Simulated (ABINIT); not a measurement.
**GaP (F-43m): a self-consistent loop beyond G0W0, cycle by cycle**

Wanted: G0W0 and self-consistent gaps of GaP (F-43m), with the cost of the cycles.

Main program and level: ABINIT 10.8.3; PBE and many-body steps on it, plane waves.

**What was measured.**

- Gap 2.25 ± 0.04 eV: optical gap from Tauc plot (fundamental, indirect); spectroscopic ellipsometry, Tauc-Lorentz fit and Tauc plot; 300 K; film (GaP layer on Si reference sample) on Si (“Assessment of GaPSb/Si tandem material association properties for photoelectrochemical cells”, 2020, arxiv:2002.02774).

## Step 1: The starting structure

It takes space group F-43m (No. 216, cubic). Conventional cell: a = 5.450 Å, b = 5.450 Å, c = 5.450 Å, α = 90.00°, β = 90.00°, γ = 90.00°. Nearest to Ga lie 4 P at 2.36 Å. Nearest to P lie 4 Ga at 2.36 Å. Farther neighbours are not listed.

The cell and positions come from the Crystallography Open Database and are kept as given unless a step says otherwise.

## Step 2: Empty states on the mesh, 4×4×4 mesh, 84 bands

This step: ABINIT 10.8.3; DFT, PBE, plane waves, norm-conserving pseudopotentials.

The sums over transitions need many empty states on a uniform mesh; this step solves for them.

The input, run.abi:

```
acell 3*1.0 Angstrom
rprim 
  0.000000000000 2.725250000000 2.725250000000
  2.725250000000 0.000000000000 2.725250000000
  2.725250000000 2.725250000000 0.000000000000
ntypat 2
znucl 31 15
natom 2
typat 1 2
xred 
  0.000000000000 0.000000000000 0.000000000000
  0.250000000000 0.250000000000 0.250000000000
pp_dirpath "pseudos"
pseudos "Ga.upf, P.upf"
ecut 45
ngkpt 4 4 4
nshiftk 1
shiftk 0 0 0
kptopt 1
chksymbreak 0
iscf -2
irdden 1
istwfk *1
nband 84
nbdbuf 6
tolwfr 1e-09
nstep 60
prtvol 0
indata_prefix "in"
outdata_prefix "out"
tmpdata_prefix "tmp"
```

Launch:

```
$ OMP_NUM_THREADS=1 mpirun -n 4 abinit run.abi > log
```

Numbers of over 12 decimals in the logs are rounded to 6 here.

The program printed:

```text
.Version 10.8.3 of ABINIT. v10.8.2 released Aug 2026.

 Symmetries : space group F-4 3 m (#216); Bravais cF (face-center cubic)
[... echo of the input left out ...]
== DATASET  1 ==================================================================
-   mpi_nproc: 4, omp_nthreads: 1 (-1 if OMP is not activated)

--- !DatasetInfo
iteration_state: {dtset: 1, }
dimensions: {natom: 2, nkpt: 8, mband: 84, nsppol: 1, nspinor: 1, nspden: 1, mpw: 3972, }
cutoff_energies: {ecut:  45.0, pawecutdg:  -1.0, }
[...]
2.14003    2.14003    2.22649    2.39493    2.59756    2.59756    2.68452    2.68452
   2.68452    2.79706    2.79706    2.79707    2.86578    2.99901    2.99901    2.99901
   3.01934    3.01934    3.22170    3.22446
 prteigrs : prtvol=0 or 1, do not print more k-points.

== END DATASET(S) ==============================================================
================================================================================

 -outvars: echo values of variables after computation  --------
            nband          84
             nkpt           8
          spgroup         216
 [... the other variables as echoed above ...]

 Calculation completed.
```

Elapsed: 18 s, on 4 MPI ranks of Intel Xeon Platinum 8559C (Emerald Rapids), shared host; peak memory 0.34 GiB; 71 s of CPU time.

Numbers from this step:

```
gap                                                           : 1.653 eV
k of the valence top                                          : 0, 0, 0
k of the conduction bottom                                    : 0.5, 0.5, 0
least direct gap                                              : 1.809 eV
k points computed                                             : 8
lowest point of the top converged band, above the valence top : 68.0696 eV
```

On this mesh the gap is 1.653 eV.

The density comes from a self-consistent run that is not shown.

## Step 3: Screening, 4×4×4 mesh, 78 bands, screening to 136.1 eV

The RPA dielectric matrix is built and inverted for each q.

This step: RPA screening on PBE, plane waves, norm-conserving pseudopotentials.

run.abi: that of step 2 with these lines changed.

```diff
@@ -20,10 +20,11 @@
 chksymbreak 0
-iscf -2
-irdden 1
 istwfk *1
-nband 84
-nbdbuf 6
-tolwfr 1e-09
-nstep 60
-prtvol 0
+occopt 1
+irdwfk 1
+optdriver 3
+nband 78
+ecuteps 5
+inclvkb 2
+awtr 1
+symchi 1
 indata_prefix "in"
```

The program printed:

```text
.Version 10.8.3 of ABINIT. v10.8.2 released Aug 2026.

 Symmetries : space group F-4 3 m (#216); Bravais cF (face-center cubic)
[... echo of the input left out ...]
== DATASET  1 ==================================================================
-   mpi_nproc: 4, omp_nthreads: 1 (-1 if OMP is not activated)

--- !DatasetInfo
iteration_state: {dtset: 1, }
dimensions: {natom: 2, nkpt: 8, mband: 78, nsppol: 1, nspinor: 1, nspden: 1, mpw: 3972, }
cutoff_energies: {ecut:  45.0, pawecutdg:  -1.0, }
electrons: {nelect:   2.60000000E+01, charge:   0.00000000E+00, occopt:   1.00000000E+00, tsmear:   1.00000000E-02, }

 SCREENING: Calculation of the susceptibility and dielectric matrices

 Based on a program developped by R.W. Godby, V. Olevano, G. Onida, and L. Reining.
 Incorporated in ABINIT by V. Olevano, G.-M. Rignanese, and M. Torrent.
.Using double precision arithmetic ; gwpc =  8

[... cell and pseudopotentials left out ...]
--------------------------------------------------------------------------------

 ==== K-mesh for the wavefunctions ====
 Number of points in the irreducible wedge :     8
[... list of points left out ...]
 Together with 24 symmetry operations and time-reversal symmetry
 yields    64 points in the full Brillouin Zone.

 ==== Q-mesh for the screening function ====
 Number of points in the irreducible wedge :     8
[... list of points left out ...]
 Together with 24 symmetry operations and time-reversal symmetry
 yields    64 points in the full Brillouin Zone.

 setmesh: FFT mesh size selected  =    30x   30x   30
          total number of points  =        27000

 vcoul_init : cutoff-mode = AUXILIARY_FUNCTION
 q-points for optical limit:   1
     1)      0.000010    0.000020    0.000030

- screening: taking advantage of time-reversal symmetry
- Maximum band index for partially occupied states nbvw = 13
- Remaining bands to be divided among processors   nbcw = 65
- Number of bands treated by each node ~16

 Number of electrons calculated from density =   26.0000; Expected =   26.0000
 average of density, n =  0.095176
 r_s =    1.3587
 omega_plasma =   29.7591 [eV]

 calculating chi0 at frequencies [eV] :
  1    0.000000E+00    0.000000E+00
  2    0.000000E+00    2.975908E+01

--------------------------------------------------------------------------------
  q-point number  1        q = ( 0.000000, 0.000000, 0.000000) [r.l.u.]
--------------------------------------------------------------------------------
[... chi0 elements left out ...]
 For q-point:  0.000010 0.000020 0.000030
  dielectric constant =  18.1084
  dielectric constant without local fields =  19.7098

  Average fulfillment of the sum rule on Im[epsilon] for q-point    1 :     38.24  [%]
[... wings left out ...]
  q-point number  2        q = ( 0.250000, 0.000000, 0.000000) [r.l.u.]
--------------------------------------------------------------------------------
[... chi0 elements left out ...]
  Average fulfillment of the sum rule on Im[epsilon] for q-point    2 :     44.72  [%]

 [... 6 further q-points ...]
```

The job ended after 17 s (4 MPI ranks; peak memory 0.81 GiB; 67 s of CPU time).

This step gave:

```yaml
eps_infinity_with_local_fields_on_this_mesh_along_the_program_s_q_direction: 18.11
the_same_without_local_fields: 19.71
plasma_frequency: 29.76 eV
plane_waves_in_the_screening_matrix: 137
```

Local fields lower ε∞ by 8 %. On a Γ-centred mesh this coarse the value itself is usually too large, while a short band sum pulls it down.

## Step 4: G0W0

The self-energy is evaluated for the states that the input lists, and the levels follow from it, in one-shot runs by the linearised quasiparticle equation.

This step: G0W0 on PBE, plane waves, norm-conserving pseudopotentials.

run.abi: that of step 3 with these lines changed.

```diff
@@ -23,8 +23,17 @@
 irdwfk 1
-optdriver 3
+optdriver 4
 nband 78
+gwcalctyp 0
+ecutsigx 45
+symsigma 1
+nkptgw 2
+kptgw 
+  0.0000000000 0.0000000000 0.0000000000
+  0.5000000000 0.5000000000 0.0000000000
+bdgw 
+  11 17
+  12 15
 ecuteps 5
-inclvkb 2
-awtr 1
-symchi 1
+irdscr 1
+ppmodel 1
 indata_prefix "in"
```

The program printed:

```text
.Version 10.8.3 of ABINIT. v10.8.2 released Aug 2026.

 Symmetries : space group F-4 3 m (#216); Bravais cF (face-center cubic)
[... echo of the input left out ...]
== DATASET  1 ==================================================================
-   mpi_nproc: 4, omp_nthreads: 1 (-1 if OMP is not activated)

--- !DatasetInfo
iteration_state: {dtset: 1, }
dimensions: {natom: 2, nkpt: 8, mband: 78, nsppol: 1, nspinor: 1, nspden: 1, mpw: 3972, }
cutoff_energies: {ecut:  45.0, pawecutdg:  -1.0, }
electrons: {nelect:   2.60000000E+01, charge:   0.00000000E+00, occopt:   1.00000000E+00, tsmear:   1.00000000E-02, }

 SIGMA: Calculation of the GW corrections

 Based on a program developped by R.W. Godby, V. Olevano, G. Onida, and L. Reining.
 Incorporated in ABINIT by V. Olevano, G.-M. Rignanese, and M. Torrent.
.Using double precision arithmetic ; gwpc =  8

[... cell and pseudopotentials left out ...]
--------------------------------------------------------------------------------

 ==== K-mesh for the wavefunctions ====
 Number of points in the irreducible wedge :     8
[... list of points left out ...]
 Together with 24 symmetry operations and time-reversal symmetry
 yields    64 points in the full Brillouin Zone.

 ==== Q-mesh for screening function ====
 Number of points in the irreducible wedge :     8
[... list of points left out ...]
 Together with 24 symmetry operations and time-reversal symmetry
 yields    64 points in the full Brillouin Zone.

 vcoul_init : cutoff-mode = AUXILIARY_FUNCTION
 q-points for optical limit:   1
     1)      0.000010    0.000020    0.000030
 setmesh: FFT mesh size selected  =    45x   45x   45
          total number of points  =        91125

 Number of electrons calculated from density =   26.0000; Expected =   26.0000
 average of density, n =  0.095176
 r_s =    1.3587
 omega_plasma =   29.7591 [eV]

 === KS Band Gaps ===
  >>>> For spin  1
   Minimum direct gap =   1.8094 [eV], located at k-point      :   0.0000  0.0000  0.0000
   Fundamental gap    =   1.6525 [eV], Top of valence bands at :   0.0000  0.0000  0.0000
                                       Bottom of conduction at :   0.5000  0.5000  0.0000
 SIGMA fundamental parameters:
 PLASMON POLE MODEL  1
 number of plane-waves for SigmaX                 3839
 number of plane-waves for SigmaC and W            137
 number of plane-waves for wavefunctions          3839
 number of bands                                    78
 number of independent spin polarizations            1
 number of spinorial components                      1
 number of k-points in IBZ                           8
 number of q-points in IBZ                           8
 number of symmetry operations                      24
 number of k-points in BZ                           64
 number of q-points in BZ                           64
 number of frequencies for dSigma/dE                 9
 frequency step for dSigma/dE [eV]                0.25
 number of omega for Sigma on real axis              0
 max omega for Sigma on real axis  [eV]           0.00
 zcut for avoiding poles [eV]                     0.10

 EPSILON^-1 parameters (SCR file):
 dimension of the eps^-1 matrix on file            137
 dimension of the eps^-1 matrix used               137
 number of plane-waves for wavefunctions          3839
 number of bands                                    78
 number of q-points in IBZ                           8
 number of frequencies                               2
 number of real frequencies                          1
 number of imag frequencies                          1

 matrix elements of self-energy operator (all in [eV])

 Perturbative Calculation

--- !SelfEnergy_ee
iteration_state: {dtset: 1, }
kpoint     : [   0.000,    0.000,    0.000, ]
spin       : 1
KS_gap     :    1.809
QP_gap     :    2.680
Delta_QP_KS:    0.871
data: !SigmaeeData |
     Band     E0 <VxcDFT>   SigX SigC(E0)      Z dSigC/dE  Sig(E)    E-E0       E
       11   5.227 -13.290 -15.271   1.339   0.784  -0.276 -13.793  -0.503   4.724
       12   5.227 -13.290 -15.271   1.339   0.784  -0.276 -13.793  -0.503   4.724
       13   5.227 -13.290 -15.271   1.339   0.784  -0.276 -13.793  -0.503   4.724
       14   7.037 -12.704  -8.093  -4.146   0.791  -0.264 -12.337   0.368   7.404
       15   9.112 -11.361  -6.717  -4.187   0.794  -0.259 -10.998   0.363   9.475
       16   9.112 -11.361  -6.717  -4.187   0.794  -0.259 -10.998   0.363   9.475
       17   9.112 -11.361  -6.717  -4.187   0.794  -0.259 -10.998   0.363   9.475

--- !SelfEnergy_ee
iteration_state: {dtset: 1, }
kpoint     : [   0.500,    0.500,    0.000, ]
spin       : 1
KS_gap     :    4.338
QP_gap     :    4.991
Delta_QP_KS:    0.654
data: !SigmaeeData |
     Band     E0 <VxcDFT>   SigX SigC(E0)      Z dSigC/dE  Sig(E)    E-E0       E
       12   2.542 -11.795 -14.741   2.127   0.775  -0.290 -12.430  -0.635   1.907
       13   2.542 -11.795 -14.741   2.127   0.775  -0.290 -12.430  -0.635   1.907
       14   6.880  -9.776  -5.923  -3.830   0.808  -0.237  -9.758   0.018   6.898
       15   7.048 -10.956  -6.909  -3.838   0.802  -0.247 -10.788   0.167   7.215

== END DATASET(S) ==============================================================
================================================================================

 -outvars: echo values of variables after computation  --------
           etotal      0.0000000000E+00
            nband          78
             nkpt           8
          spgroup         216
 [... the other variables as echoed above ...]

 Calculation completed.
```

It took 5.2 s on 4 MPI ranks; peak memory 0.71 GiB.

This step gave:

| Quantity | Value |
| --- | --- |
| G0W0 gap on the points computed | 2.174 eV |
| starting gap on the mesh | 1.653 eV |
| k of the valence top | 0, 0, 0 |
| k of the conduction bottom | 0.5, 0.5, 0 |
| Z at the valence top | 0.784 |
| Z at the conduction bottom | 0.808 |
| least direct G0W0 gap on the computed points | 2.680 eV |

The gap on the mesh goes from 1.65 eV to 2.17 eV, a correction of +0.52 eV.

## Step 5: QSGW, cycle 1

This step: QSGW on PBE, plane waves, norm-conserving pseudopotentials.

run.abi: that of step 4 with these lines changed.

```diff
@@ -25,12 +25,24 @@
 nband 78
-gwcalctyp 0
+gwcalctyp 28
 ecutsigx 45
-symsigma 1
-nkptgw 2
+symsigma 0
+nkptgw 8
 kptgw 
   0.0000000000 0.0000000000 0.0000000000
+  0.2500000000 0.0000000000 0.0000000000
+  0.5000000000 0.0000000000 0.0000000000
+  0.2500000000 0.2500000000 0.0000000000
+  0.5000000000 0.2500000000 0.0000000000
+  -0.2500000000 0.2500000000 0.0000000000
   0.5000000000 0.5000000000 0.0000000000
+  -0.2500000000 0.5000000000 0.2500000000
 bdgw 
-  11 17
-  12 15
+  11 23
+  11 23
+  11 23
+  11 23
+  11 23
+  11 23
+  11 23
+  11 23
 ecuteps 5
@@ -38,2 +50,3 @@
 ppmodel 1
+rhoqpmix 0.3
 indata_prefix "in"
```

The program printed:

```text
.Version 10.8.3 of ABINIT. v10.8.2 released Aug 2026.

 Symmetries : space group F-4 3 m (#216); Bravais cF (face-center cubic)
[... echo of the input left out ...]
== DATASET  1 ==================================================================
-   mpi_nproc: 4, omp_nthreads: 1 (-1 if OMP is not activated)

--- !DatasetInfo
iteration_state: {dtset: 1, }
dimensions: {natom: 2, nkpt: 8, mband: 78, nsppol: 1, nspinor: 1, nspden: 1, mpw: 3972, }
cutoff_energies: {ecut:  45.0, pawecutdg:  -1.0, }
electrons: {nelect:   2.60000000E+01, charge:   0.00000000E+00, occopt:   1.00000000E+00, tsmear:   1.00000000E-02, }

 SIGMA: Calculation of the GW corrections

 Based on a program developped by R.W. Godby, V. Olevano, G. Onida, and L. Reining.
 Incorporated in ABINIT by V. Olevano, G.-M. Rignanese, and M. Torrent.
.Using double precision arithmetic ; gwpc =  8

[... cell and pseudopotentials left out ...]
--------------------------------------------------------------------------------

 ==== K-mesh for the wavefunctions ====
 Number of points in the irreducible wedge :     8
[... list of points left out ...]
 Together with 24 symmetry operations and time-reversal symmetry
 yields    64 points in the full Brillouin Zone.

 ==== Q-mesh for screening function ====
 Number of points in the irreducible wedge :     8
[... list of points left out ...]
 Together with 24 symmetry operations and time-reversal symmetry
 yields    64 points in the full Brillouin Zone.

 vcoul_init : cutoff-mode = AUXILIARY_FUNCTION
 q-points for optical limit:   1
     1)      0.000010    0.000020    0.000030
 setmesh: FFT mesh size selected  =    45x   45x   45
          total number of points  =        91125

 Number of electrons calculated from density =   26.0000; Expected =   26.0000
[...]
--- !SelfEnergy_ee
iteration_state: {dtset: 1, }
kpoint     : [  -0.250,    0.500,    0.250, ]
spin       : 1
KS_gap     :    8.123
QP_gap     :    9.056
Delta_QP_KS:    0.932
data: !SigmaeeData |
     Band     E_DFT   <VxcDFT>   E(N-1)  <Hhartree>   SigX  SigC[E(N-1)]    Z     dSigC/dE  Sig[E(N)]  DeltaE  E(N)_pert E(N)_diago
[...]
22    21.841    -9.284    21.841    31.124    -2.685    -6.687     1.000     0.000    -9.372    -0.088    21.753    21.776
       23    23.973   -10.522    23.973    34.494    -3.770    -7.084     1.000     0.000   -10.854    -0.332    23.641    23.665

 New Fermi energy :        2.109096E-01 Ha ,    5.739142E+00 eV

 === QP Band Gaps ===
  >>>> For spin  1
   Minimum direct gap =   2.8874 [eV], located at k-point      :   0.0000  0.0000  0.0000
   Fundamental gap    =   2.3073 [eV], Top of valence bands at :   0.0000  0.0000  0.0000
                                       Bottom of conduction at :   0.5000  0.5000  0.0000

 writing QP data on file : out_QPS

 Convergence of QP corrections
 >>>>> For spin  1 <<<<<
.  kptgw no:  1; Maximum DeltaE = (     NaN     NaN) for band index:  1
.  kptgw no:  2; Maximum DeltaE = (   0.465  -0.000) for band index:  1
.  kptgw no:  3; Maximum DeltaE = (   0.393  -0.000) for band index:  1
.  kptgw no:  4; Maximum DeltaE = (   0.389   0.000) for band index:  2
.  kptgw no:  5; Maximum DeltaE = (   0.243   0.000) for band index:  1
.  kptgw no:  6; Maximum DeltaE = (   0.336  -0.000) for band index:  2
.  kptgw no:  7; Maximum DeltaE = (   0.366  -0.000) for band index:  1
.  kptgw no:  8; Maximum DeltaE = (   0.209  -0.000) for band index:  2

== END DATASET(S) ==============================================================
================================================================================

 -outvars: echo values of variables after computation  --------
           etotal      0.0000000000E+00
            nband          78
             nkpt           8
          spgroup         216
 [... the other variables as echoed above ...]

 Calculation completed.
```

The job ended after 93 s (4 MPI ranks; peak memory 1.3 GiB).

Numbers from this step:

```yaml
quasiparticle_gap_on_the_mesh: 2.307 eV
gap_of_the_density_functional_on_the_mesh: 1.653 eV
k_of_the_valence_top: 0, 0, 0
k_of_the_conduction_bottom: 0.5, 0.5, 0
z_at_the_valence_top: 1
z_at_the_conduction_bottom: 1
least_direct_quasiparticle_gap_on_the_computed_points: 2.887 eV
```

Against G0W0 in ABINIT (4×4×4 mesh, 78 bands, screening to 136.1 eV, Godby-Needs plasmon pole), the gap moves by +0.133 eV.

(Part 1 of 3 ends here.)

[Paths, hosts, dates, memory and timing lines, banners, echoed tables and standing remarks are left out of the program output.]

[Logs are printed without paths, hosts, clocks, repeated set-up lines and the standing remarks that a program may print on its own settings, such as how far it seeks lower states.]

[Runs of the session that timed out or met a known fault of the program may be left out.]

[Hosts, paths, dates, database ids (printed as entryN), source tags and the programs' standing remarks are cut or masked in the printed files.]

[G0W0 gaps are taken among the corrected bands and points alone; a level outside them can change the order at an edge.]

[Where the unnamed code stands beside ABINIT at settings called matched, ABINIT's density can come from a denser mesh and the files from another edition; pairs whose starting gaps differed by over 0.03 eV were left out, so agreement reads better than it is.]
